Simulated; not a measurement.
# The (110) face of TiS (16-atom slab): surface electronic structure, part 3 of 3

Wanted: the bands by layer, the work function or ionisation potential, and valence spectra of the (110) face of TiS (16-atom slab).

DFT, PBEsol, plane-wave PAW, default files, scalar-relativistic.

So far, work function, upper face (eV): step 3 (relaxing the atoms) 3.67.

## 4. Layer-resolved bands, DOS and potential (continued)

The intensity has structure finer than the step of the table below, so its rows give means over 1 eV, whole bins alone (the curve runs from -17.6 to 1.43 eV). Peaks (eV: height): Ti L-alpha -3.9: 29.6, -0.8: 99.8; S K-beta -4.0: 100.0; S K-beta, E along x -5.4: 97.5; S K-beta, E along y -3.7: 108; S K-beta, E along z -3.5: 116.

Shapes are the site's partial DOS without matrix elements, which overweights lines from ligand s bands. Intensity against emission energy less the core level's binding energy, zero at the Fermi level; means over each step; values in % of the unpolarised maximum:

| emission energy less the core level's binding energy (eV) | Ti L-alpha | S K-beta | S K-beta, E along x | S K-beta, E along y | S K-beta, E along z | S L2,3 |
| --- | --- | --- | --- | --- | --- | --- |
| -17 | 0.195 | 0.429 | 0.430 | 0.430 | 0.427 | 2.01 |
| -16 | 0.429 | 0.603 | 0.581 | 0.611 | 0.615 | 7.30 |
| -15 | 1.76 | 1.09 | 0.987 | 1.15 | 1.15 | 36.3 |
| -14 | 5.62 | 1.64 | 1.59 | 1.67 | 1.66 | 89.9 |
| -13 | 3.22 | 1.39 | 1.46 | 1.33 | 1.37 | 44.9 |
| -12 | 0.669 | 1.30 | 1.37 | 1.28 | 1.25 | 5.71 |
| -11 | 0.385 | 1.70 | 1.82 | 1.67 | 1.61 | 1.94 |
| -10 | 0.400 | 2.59 | 2.83 | 2.54 | 2.41 | 1.03 |
| -9 | 0.588 | 4.76 | 5.42 | 4.60 | 4.26 | 0.666 |
| -8 | 1.64 | 13.9 | 17.0 | 13.1 | 11.5 | 0.621 |
| -7 | 9.21 | 50.2 | 55.8 | 49.9 | 44.9 | 1.96 |
| -6 | 15.6 | 76.7 | 87.7 | 72.9 | 69.5 | 3.03 |
| -5 | 18.7 | 85.4 | 96.0 | 80.8 | 79.4 | 2.38 |
| -4 | 27.8 | 97.9 | 83.7 | 103 | 107 | 1.69 |
| -3 | 18.6 | 68.2 | 41.8 | 76.7 | 86.1 | 1.42 |
| -2 | 13.0 | 16.6 | 14.9 | 16.6 | 18.3 | 0.294 |
| -1 | 72.2 | 9.59 | 12.1 | 8.23 | 8.42 | 0.833 |
| 0 | 40.1 | 5.40 | 6.47 | 4.61 | 4.99 | 0.437 |

Sums over each group's atoms; left-over states aren't shared out by site. Site centres, by row:

| group | element | shell | occupied states | centre of occupied part (eV) | centre up to the window's top (eV) |
| --- | --- | --- | --- | --- | --- |
| layer 1 | Ti | 4s | 0.5607 | -7.518 | -5.829 |
| layer 1 | Ti | 3d | 2.978 | -2.679 | -1.249 |
| layer 1 | S | 3s | 1.729 | -12.79 | -12.66 |
| layer 1 | S | 3p | 4.575 | -4.073 | -3.92 |
| layer 2 | Ti | 4s | 0.5549 | -9.074 | -8.66 |
| layer 2 | Ti | 3d | 3.045 | -3.064 | -1.887 |
| layer 2 | S | 3s | 1.624 | -13.84 | -13.72 |
| layer 2 | S | 3p | 4.459 | -5.171 | -5.079 |
| layer 3 | Ti | 4s | 0.5671 | -8.985 | -8.737 |
| layer 3 | Ti | 3d | 3.104 | -3.073 | -2.107 |
| layer 3 | S | 3s | 1.627 | -13.68 | -13.57 |
| layer 3 | S | 3p | 4.418 | -5.05 | -4.951 |
| middle | Ti | 4s | 1.145 | -8.953 | -8.812 |
| middle | Ti | 3d | 6.183 | -3.11 | -2.007 |
| middle | S | 3s | 3.263 | -13.66 | -13.6 |
| middle | S | 3p | 8.899 | -4.99 | -4.919 |
| other layers | Ti | 4s | 1.683 | -8.526 | -7.611 |
| other layers | Ti | 3d | 9.127 | -2.941 | -1.706 |
| other layers | S | 3s | 4.979 | -13.42 | -13.3 |
| other layers | S | 3p | 13.45 | -4.758 | -4.638 |

Recipe: projected DOS times atomic cross section and asymmetry factor (linear light, 30° from the polarisation), occupied states only, Fermi edge at 20 K, a Lorentzian width of 0.2 eV growing by 0.03 eV per eV of binding energy, and a resolution of 0.35 eV. Each atom is damped by exp[−depth/(λ cos θ)], θ = 60° from the normal, λ from the universal curve. Curves are cut 10 eV under the photon energy, above any shell that the free atom's threshold puts out of reach, or at the lower edge of the window: 11.2 eV at 21.2 eV, 17.6 eV at 60 eV, 17.6 eV at 1486.7 eV, 17.6 eV at 2984.3 eV and 17.6 eV at 5414.7 eV. A star in tables and legends marks shells that hold the states left over by the projection (1.8 % of the filled ones), a stand-in for orbitals that the files don't project on. Matrix elements of the solid and inelastic losses aren't modelled, nor non-dipole terms, which matter above 3 keV.

How the area divides among the shells (%):

| shell | 21.2 eV | 60 eV | 1486.7 eV | 2984.3 eV | 5414.7 eV |
| --- | --- | --- | --- | --- | --- |
| Ti 4s | 0.3 | 0.7 | 4.5 | 6.5 | 8.0 |
| Ti 3d | 43.0 | 69.4 | 6.4 | 2.2 | 0.8 |
| S 3s | 0.0 | 10.5 | 57.9 | 72.6 | 80.4 |
| S 3p | 56.6 | 19.3 | 30.8 | 18.4 | 10.6 |

Regions along c: top from 15.9 to 22.5 Å, middle from 10.2 to 15.3 Å.

States with weight above 0.08 nearest the zero at Y of the zone, within the window kept, -7.9 to 1.3 eV (levels that the program groups as degenerate share a row):

| E (eV) | weight, total | weight, top | weight, middle |
| --- | --- | --- | --- |
| -1.72 | 2.00 | 0.36 | 1.01 |
| -1.47 | 2.00 | 0.21 | 1.33 |
| -1.22 | 2.00 | 0.63 | 0.53 |
| -0.94 | 2.00 | 0.78 | 0.35 |
| 0.35 | 2.00 | 0.90 | 0.14 |
| 0.62 | 2.00 | 0.61 | 0.59 |
| 0.76 | 2.00 | 0.13 | 1.61 |
| 0.89 | 2.00 | 0.79 | 0.30 |
| 1.01 | 2.00 | 0.43 | 0.75 |
| 1.26 | 2.00 | 0.47 | 0.80 |

States with weight above 0.08 nearest the zero at S of the zone, within the window kept, -7.9 to 1.3 eV (levels that the program groups as degenerate share a row):

| E (eV) | weight, total | weight, top | weight, middle |
| --- | --- | --- | --- |
| -3.93 | 2.00 | 0.48 | 0.90 |
| -3.62 | 2.00 | 0.81 | 0.25 |
| -3.12 | 2.00 | 0.77 | 0.33 |
| -0.99 | 2.00 | 0.72 | 0.41 |
| -0.84 | 2.00 | 0.14 | 1.40 |
| -0.74 | 2.00 | 0.20 | 1.31 |
| -0.37 | 2.00 | 0.89 | 0.17 |
| 0.09 | 2.00 | 0.95 | 0.06 |
| 1.00 | 2.00 | 0.46 | 0.88 |
| 1.19 | 2.00 | 0.66 | 0.48 |

The largest force component on a free atom is 0.006 eV/Å, so the atoms are at rest for these settings too. At the Fermi level the DOS is 9.76 states/eV a cell, and on the broadened curves Ti 3d holds 87 % of the total there.

## 5. Constant-energy maps

Analysers record intensity over the zone at fixed energy, so the same weights are taken on a square grid of wave vectors.

Input file input.yaml:

```yaml
crystal:
  lattice:
    - [3.21706211, 0.0, 0.0]
    - [0.0, 5.6589057906, 0.0]
    - [0.0, 0.0, 25.4350977353]
  atoms:
    - { symbol: Ti, position: [0.0, 0.2807936149, 0.7065681163] }
    - { symbol: S, position: [0.5, -0.0175511533, 0.7262439848] }
    - { symbol: Ti, position: [0.0, 0.8369607165, 0.6581760015] }
    - { symbol: S, position: [0.5, 0.5031106253, 0.6577172018] }
    - { symbol: Ti, position: [0.0, 0.3304210852, 0.5945699013] }
    - { symbol: S, position: [0.5, -0.0013900415, 0.5943857319] }
    - { symbol: Ti, position: [0.0, 0.833333333, 0.532112819] }
    - { symbol: S, position: [0.5, 0.5, 0.532112819] }
    - { symbol: Ti, position: [0.0, 0.333333333, 0.467887181] }
    - { symbol: S, position: [0.5, 0.0, 0.467887181] }
    - { symbol: Ti, position: [0.0, 0.8304210852, 0.4054300987] }
    - { symbol: S, position: [0.5, 0.4986099585, 0.4056142681] }
    - { symbol: Ti, position: [0.0, 0.3369607165, 0.3418239985] }
    - { symbol: S, position: [0.5, 0.0031106253, 0.3422827982] }
    - { symbol: Ti, position: [0.0, 0.7807936149, 0.2934318837] }
    - { symbol: S, position: [0.5, 0.4824488467, 0.2737560152] }
kpoints:
  mp_grid: { grid: [12, 8, 1] }
scf:
  occupations: { method: fermi_dirac, width: 0.05 }
  n_extra_bands: 15
hamiltonian:
  xc: pbesol
  pseudopotentials: { kind: paw }
output:
  forces: true
  write_potential: true
  volumetric_format: []
  eigenstates:
    kpoints:
      - [0.3799543, -0.0906785, 0.0]
      - [0.4419588, -0.0906785, 0.0]
      - [-0.4960366, -0.0906785, 0.0]
      - [-0.434032, -0.0906785, 0.0]
      - [-0.3720274, -0.0906785, 0.0]
      - [-0.3100229, -0.0906785, 0.0]
      # [... 113 more points ...]
      - [-0.0620046, 0.0, 0.0]
      - [0.0, 0.0, 0.0]
    e_range: [-3.0, 1.5]
    unfold:
      supercell_matrix: [[1, 0, 0], [0, 1, 0], [0, 0, 1]]
      layers:
        axis: 3
        edges: [0.133074, 0.373856, 0.400128, 0.599872, 0.626372, 0.883506]
```

Launch:

```sh
dft run input.yaml --threads 4 --pin off --max-ram 14336MiB --backend cpu --events-out ev --progress --plain --runs-dir out
```

Numbers of over 12 decimals in the logs are rounded to 6 here.

The program printed:

```text
[...]
Crystal: 16 atoms, lattice volume = 463.047 Å³
Basis set: ecut = 420 eV, 9085 PW (Γ), exchange–correlation on 48×80×360 points (8 copies of the dense FFT grid, shifted against one another)
Bands: 87, of which v1, the nominal top of the filled ones, is band 72 counted from 1 (71 counted from 0)
Symmetry: 4 space group operations
[...]
k-points: 35 of 96 (time reversal used)
[...]
SCF iter   1: F=—  HF=-26892.335575 eV  |F-HF|=—  |Δ(HF+E_count)|=         —  Δρ=9.09e-3  dr2=1.64e0  ethr=1.77e-3  ⟨swp⟩=8.6  Hψ=14759  notcnv=0
[...]
SCF iter  10: F=-26892.230634 eV  HF=-26892.230634 eV  |F-HF|=2.82e-8  |Δ(HF+E_count)|=   1.30e-7  Δρ=2.54e-6  dr2=7.51e-8  ethr=6.94e-11  ⟨swp⟩=20.0  Hψ=25286  notcnv=0
SCF 1 converged in 10 iterations: F = -26892.230634 eV  dr2 = 7.51e-8
[...]
SCF converged after 10 iterations
Free energy (F): -26892.230634 eV
[...]
Internal energy: -26892.157632 eV  (E = F + TS)
E sigma→0 (E₀):  -26892.194133 eV
Entropy (-TS):   -0.073002 eV (-4.563 meV/atom)
Fermi energy:    5.206510 eV
[...]
--- Forces (eV/Å), atoms counted from 1 ---
  atom   1  Ti    -0.00000000    -0.00072957     0.00149333
  atom   2  S     -0.00000000    -0.00062415     0.00579290
  atom   3  Ti     0.00000000     0.00029617    -0.00516963
  atom   4  S     -0.00000000     0.00327073     0.00420810
  atom   5  Ti    -0.00000000    -0.00031275    -0.00526242
  atom   6  S      0.00000000    -0.00375406    -0.00263278
  atom   7  Ti    -0.00000000    -0.05702833    -0.13492902
  atom   8  S     -0.00000000     0.05886351    -0.21085845
  atom   9  Ti    -0.00000000    -0.05702833     0.13492902
  atom  10  S     -0.00000000     0.05886351     0.21085845
  atom  11  Ti    -0.00000000    -0.00031275     0.00526242
  atom  12  S      0.00000000    -0.00375406     0.00263278
  atom  13  Ti     0.00000000     0.00029617     0.00516963
  atom  14  S     -0.00000000     0.00327073    -0.00420810
  atom  15  Ti    -0.00000000    -0.00072957    -0.00149333
  atom  16  S     -0.00000000    -0.00062415    -0.00579290
  max |Σ_I F_I| component: 3.69e-5 eV/Å
--- Band table (eV; the first three rows and the last of 35) ---
  k-point 0: bands = [... 68 lower, 4.6577, 4.6640, 4.9751, 5.0452, 5.2155, 5.2607, 5.5347, 5.6739, ... 11 higher]
  k-point 1: bands = [... 68 lower, 4.4662, 4.6435, 4.9695, 5.0895, 5.2805, 5.3220, 5.4522, 5.5945, ... 11 higher]
  k-point 2: bands = [... 68 lower, 4.0709, 4.5523, 4.6782, 4.9358, 5.3975, 5.4534, 5.4842, 5.5228, ... 11 higher]
  k-point 34: bands = [... 68 lower, 4.4639, 4.4639, 4.8343, 4.8343, 5.3008, 5.3008, 6.2114, 6.2114, ... 11 higher]
```

Run time: 4.8 min. Hardware: 4 threads of Arm Neoverse V1, shared host; peak memory 2.8 GiB.

A(k, E = +0.00 eV), top over kx and ky. Zero: Fermi level; centre [0, 0, 0]; axes [1, 0, 0], [0, 1, 0].

Ten even steps from '_' (0.33 eV⁻¹) to '@' (2.96 eV⁻¹):
```
%%%%%%%%%%@@%%####==**==####%%@@%%%%%%%%%%
%%%%@@%%%%@@%%##**==**==**##%%@@%%%%@@%%%%
##############**##++++++##**##############
--====------==--==::..::==--==------====--
----==--::::----::______::----::::--==----
====++====------..______..------====++====
====++==--------..______..--------==++====
::------::::----::______::----::::------::
==================--::--==================
##%%%%####%%##**##++++++##**##%%####%%%%##
%%%%@@%%%%@@%%##**==**==**##%%@@%%%%@@%%%%
##%%%%####%%##**##++++++##**##%%####%%%%##
==================--::--==================
::------::::----::______::----::::------::
====++==--------..______..--------==++====
====++====------..______..------====++====
----==--::::----::______::----::::--==----
--====------==--==::..::==--==------====--
##############**##++++++##**##############
%%%%@@%%%%@@%%##**==**==**##%%@@%%%%@@%%%%
%%%%%%%%%%@@%%####==**==####%%@@%%%%%%%%%%
```
Columns: kx (Å⁻¹) from -1.21 to 1.21; rows upwards: ky (Å⁻¹) from -1.21 to 1.21.

A(k, E = -0.50 eV), top over kx and ky. Zero: Fermi level; centre [0, 0, 0]; axes [1, 0, 0], [0, 1, 0].

Ten even steps from '0' (0.24 eV⁻¹) to '9' (2.51 eV⁻¹):
```
443443342343243344344
554554454666454455455
333333232232232333333
333333412565214333333
222222119535911222222
234321125000521123432
233321126000621123332
222222118767811222222
333333412444214333333
433343232343232343334
554555464666464555455
433343232343232343334
333333412444214333333
222222118767811222222
233321126000621123332
234321125000521123432
222222119535911222222
333333412565214333333
333333232232232333333
554554454666454455455
443443342343243344344
```
Columns: kx (Å⁻¹) from -1.21 to 1.21; rows upwards: ky (Å⁻¹) from -1.21 to 1.21.

Levels are drawn here with a half width of 0.08 eV, so heights of A(k,E) don't compare between steps with other widths.

In the map at +0.00 eV the intensity peaks 0.61 Å⁻¹ from the map's centre (the map runs past the first zone), and 91 % of the points pass 30 % of that peak; the grid step of 0.12 Å⁻¹ is coarse against sharp contours.

## 6. Summary of results

| Quantity | Value |
| --- | --- |
| work function | 3.66 eV |
| Ti 3d centre of the filled part above −10 eV, from the plotted curve, middle | -2.52 eV |
| Ti 3d centre of the filled part above −10 eV, from the plotted curve, layer 1 | -2.17 eV |
| Ti 3d centre of the filled part above −10 eV, from the plotted curve, layer 3 | -2.49 eV |

**Reading.** The Fermi level of the (110) face of TiS (16-atom slab) lies 3.66 eV below the vacuum. Only the strongest levels a point were stored, too few to count surface states. At 21.2 eV the valence spectrum has its highest listed peaks within 10.8 eV at 0.8 eV (Ti 3d), 3.9 eV (S 3p) and 6.3 eV (S 3p). At 1486.7 eV the valence spectrum has its highest listed peaks within 13 eV at 0.8 eV (Ti 3d), 3.9 eV (S 3p), 5.6 eV (S 3p) and 6.4 eV (S 3p), and the deeper S 3s line at 13.9 eV is higher still. The shell named is the one with most of the intensity, cross sections included, not always the one with most states there. In the main run, from 1486.7 eV towards hard X-rays the S 3s share grows by 22 points, as its cross section falls more slowly with photon energy than those of the shells it gains on. The run has no spin polarisation and ends without a clear gap; magnetic or distorted states weren't searched for. The structure comes from a computed Materials Project entry, not from a measurement. The slab's own atoms span 11.5 Å, so bulk bands appear as a few quantum-well levels, and states of the two faces can mix.

[Logs are printed without paths, hosts, clocks, repeated set-up lines and the standing remarks that a program may print on its own settings, such as how far it seeks lower states.]

[Hosts, paths, dates, database ids (printed as entryN), source tags and the programs' standing remarks are cut or masked in the printed files.]

[Maps of the electrostatic potential energy from the program leave out the sawtooth potential of an applied field or a dipole correction, so their vacuum need not be flat; work functions include it.]
